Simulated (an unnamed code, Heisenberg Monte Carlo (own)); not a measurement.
# EuF2: checking a spin model with pencil and paper

Given the computed couplings of EuF2, work out by hand what they imply, and check the program's own numbers.

Main program and level: unnamed code; PBEsol with U = 6 eV on Eu f; plane-wave spin-polarised DFT, collinear, default PAW files, exchange couplings from one run's states.

The experiments to compare with:

“Antiferromagnetic Order in the Rare Earth Halide Perovskites CsEuBr3 and CsEuCl3” (2022, arxiv:2207.14330) quotes from earlier work for EuF2, cubic fluorite (earlier literature): ordering temperature (Neel temperature) 1 K [literature value quoted for comparison].

The database entry behind the starting cell differs from later determinations by our own check (about 0.8 % short), so it need not match the best structure at ambient conditions.

In doubt: couplings from runs with rigid moments are approximate, which bears on exchange couplings and what follows from them.

## (1) The structure

The structure is cubic, space group Fm-3m (No. 225). Conventional cell: a = 5.796 Å, b = 5.796 Å, c = 5.796 Å, α = 90.00°, β = 90.00°, γ = 90.00°. Eu has 8 F at 2.51 Å nearest. Nearest to F lie 4 Eu at 2.51 Å. Farther neighbours and most contacts between anions are not listed.

Structure file:

```cif
data_structure
_symmetry_space_group_name_H-M 'Fm-3m'
_symmetry_Int_Tables_number 225
_cell_length_a 5.7960
_cell_length_b 5.7960
_cell_length_c 5.7960
_cell_angle_alpha 90.000
_cell_angle_beta 90.000
_cell_angle_gamma 90.000
_cell_volume 194.71
loop_
_atom_site_label
_atom_site_type_symbol
_atom_site_symmetry_multiplicity
_atom_site_Wyckoff_symbol
_atom_site_fract_x
_atom_site_fract_y
_atom_site_fract_z
_atom_site_occupancy
Eu1 Eu 4 a 0.00000 0.00000 0.00000 1
F1 F 8 c 0.75000 0.75000 0.25000 1
```

## (2) The couplings

The input, input.yaml:

```yaml
crystal:
  lattice:
    - [0.0, 2.898, 2.898]
    - [5.796, 0.0, 5.796]
    - [5.796, 2.898, 2.898]
  atoms:
    - { symbol: Eu, position: [0.0, 0.0, 0.0], spin: 6.8 }
    - { symbol: Eu, position: [0.0, 0.5, 0.0], spin: -6.8 }
    - { symbol: F, position: [0.25, 0.0, 0.25] }
    - { symbol: F, position: [0.25, 0.5, 0.25] }
    - { symbol: F, position: [0.75, 0.0, 0.75] }
    - { symbol: F, position: [0.75, 0.5, 0.75] }
magnetization:
  spin_polarized: true
kpoints:
  mp_grid: { grid: [10, 5, 10] }
  band_path:
    path:
      - [0.0, 0.0, 0.0]
      - [0.0, 0.5, 0.0]
      - [0.5, 1.0, 0.5]
      - [0.0, 0.0, 0.0]
      - [0.0, 0.5, 0.5]
      - [0.0, 1.0, 0.5]
      - [0.5, 1.5, 1.0]
    npoints: 11
hamiltonian:
  xc: pbesol
  hubbard: { sites: [{ species: Eu, l: f, u_eff: 6.0 }] }
scf:
  occupations: { method: fermi_dirac, width: 0.1 }
  lower_state_search: "off"
output:
  write_bands: true
  eigenstates:
    nscf_kmesh: { grid: [10, 5, 10] }
    top_band: c93
    exchange_couplings: { magnetic: [{ species: Eu }] }
checkpoint:
  read: ground.run
```

Command:

```bash
> dft run input.yaml --threads 4 --pin off --max-ram 8192MiB --backend cpu --events-out ev --progress --plain --runs-dir out
```

Numbers of over 12 decimals in the logs are rounded to 6 here.

Output:

```text
[...]
k-point 1 ↑: bands = [... 27 lower, 8.7536, 8.7654, 8.7729, 8.8729, 11.7328, 12.6891, 14.4330, 14.6467, ... 11 higher]
  k-point 2 ↑: bands = [... 27 lower, 8.7121, 8.7440, 8.7766, 8.8697, 12.4213, 12.9509, 14.4181, 14.6698, ... 11 higher]
  k-point 62 ↓: bands = [... 27 lower, 8.7172, 8.7172, 8.7415, 8.9521, 12.6952, 13.2354, 14.9927, 14.9999, ... 11 higher]
Occupation matrices written to <dir>
[key lines of the parts left out:]
SCF converged after 2 iterations
Magnetization: 0.0000 μB (31.0000 up, 31.0000 down)
Free energy (F): -20541.807982 eV
Fermi energy:    10.494445 eV
```

Wall time 10 min (4 threads of Arm Neoverse V1, shared host); peak memory 3.6 GiB.

This run about the antiferromagnetic state, at constrained moments, gave the couplings below. The convention is E = −Σ J_ij e_i·e_j over ordered pairs of unit vectors, so every pair counts twice and J > 0 favours parallel moments. The Eu atoms that carry the moments see the same couplings, so one of them stands for all; s is +1 for neighbours whose moment is parallel in this state and −1 for opposed ones.

```
distance (Å)  neighbours z   s   J (meV)
        4.10             4  +1   0.00572
        4.10             8  -1   -0.0426
        5.80             6  +1  -0.00416
```

Shells beyond 5.80 Å are left out: from this cut on the running sum stays, over the next shells, within 2.5 % of the sum out to 10.8 Å, so closeness to the program's value is partly built in; the exercise shows the formula.

## (3) The molecular field

Replace the neighbours of one spin by their thermal mean, ⟨e_j⟩ = s_j m ẑ. Since each pair enters the energy twice, the spin feels E = −h e_z with h = 2 J₀ m and J₀ = Σ z s J. A classical unit vector in this field has m = L(h/k_BT), and the Langevin function starts as L(x) ≈ x/3. A solution with m ≠ 0 first appears where 2 J₀/(3 k_BT) = 1.

| distance (Å) | z × s × J | term (meV) | running J₀ (meV) | 2 J₀/3k_B (K) |
| --- | --- | --- | --- | --- |
| 4.10 | 4 × (+1) × (0.00572) | 0.0229 | 0.0229 | 0.177 |
| 4.10 | 8 × (-1) × (-0.0426) | 0.341 | 0.364 | 2.81 |
| 5.80 | 6 × (+1) × (-0.00416) | -0.0250 | 0.339 | 2.62 |

With k_B = 0.08617 meV/K: T = 2 × 0.3387 / (3 × 0.08617) = 2.62 K. The program, summing all shells, gives 2.61 K.

## (4) Energies of other orders

The energy of a collinear order is −Σ z s J a spin, with the signs s of that order. Summed by program over every pair out to 10.8 Å, against the free energies of self-consistent runs at a smearing of 0.1 eV (meV a magnetic atom, above «antiferro q=(0,1/2,1/2) +−»; q in fractions of the reciprocal vectors of the smallest cell):

| typed order | from the couplings | self-consistent | largest moment (μB) |
| --- | --- | --- | --- |
| antiferro q=(0,0,1/2) +− | 0.310 | 0.0257 | 6.76 |
| ferro + | 0.669 | 0.430 | 6.76 |

## (5) What came out

- J₀ from the table: 0.339 meV
- mean-field temperature by hand: 2.62 K
- mean-field temperature of the program: 2.61 K

The table gives J₀ = 0.339 meV and a mean-field temperature of 2.62 K, 0.56 % from the program's value. Summed by distance, the neighbours at 4.10 Å support the order most, with 0.364 meV. The negative terms, 1 of 3, work against the order and lower J₀ by 0.0250 meV together. The couplings miss the energies of the other orders by up to 1105 %; leaving out the last 1 Å of pairs moves the sums by under 0.01 meV. Fluctuations lower the estimate: 1.83 K by Tyablikov, 1.89 K by Monte Carlo (own code), smoothed heat-capacity peak and 2.07 K by its susceptibility peak, against 2.61 K in mean field. Possible causes of the miss against experiment: the U used is a customary value (see the range over U); the sums over empty bands are not converged.

Caveats: The temperatures are classical; the common factor (S+1)/S = 1.3 would raise each of them and widen every miss. On simple test lattices, Monte Carlo cells of this size put the heat-capacity peak about 5 % under the transition. In sibling runs with other settings (the Hubbard U, the kind of rotation and the functional; 1 of 5 at rigid moments) the mean-field temperature, where this order stays the lowest by its couplings, runs from 2.06 to 2.68 K; it is not, or not firmly, in 2 (U = 0 and rigid moments). This exercise is set only for crystals whose listed pairs give the program's mean-field value within 4 %, so that agreement is no test of the method. Temperatures are for classical spins of fixed length. Couplings of f moments are uncertain: rigid ones can be several times the constrained ones, and both can miss. Leaving out the upper third of the empty bands moves the rigid couplings of this run by 22 % of the largest, so the sums are far from converged. The cell is a database entry; whether it is the phase that this substance takes at low temperature was not checked, so the results belong to this structure alone. Left out of this account: 1 finished coupling run of this series (step bands), which gave couplings out of scale with the energies of the orders (rigid moments, up to 51.0 K in mean field); the ranges given do not cover them. Left out of this account: 1 Monte Carlo run that failed a check (kept pairs that miss the full mean field or do not join the spins in all directions, a cold end out of equilibrium, or a doubtful anisotropy). The program's own search for lower states was off in the run that this rests on. The 4f shell is half filled, so it carries no orbital moment to first order.

Comparison with the measured values:

| quantity | measured | mean field, by hand | Tyablikov | Monte Carlo (own code), smoothed heat-capacity peak | its susceptibility peak |
| --- | --- | --- | --- | --- | --- |
| ordering temperature (K) | 1 | 2.6 (+162.1 %) | 1.8 (+82.6 %) | 1.9 (+89.4 %) | 2.1 (+107.2 %) |

Measured values from arxiv:2207.14330 (2022).

Verdict: For the ordering temperature, of the levels listed nearest comes Tyablikov (+82.6 %) and farthest mean field, by hand (+162.1 %). No cell relaxation is part of this session. Limits of convergence are named above.

[Logs and program files are shortened in this print: banners, set-up blocks, solver, clock and traceback lines can be left out without a mark of their own.]

[Logs are printed without paths, hosts, clocks, repeated set-up lines and the standing remarks that a program may print on its own settings, such as how far it seeks lower states.]

[Hosts, paths, dates, database ids (printed as entryN), source tags and the programs' standing remarks are cut or masked in the printed files.]

[Where a cell is said to come from a database of computed structures, the database is the Materials Project.]
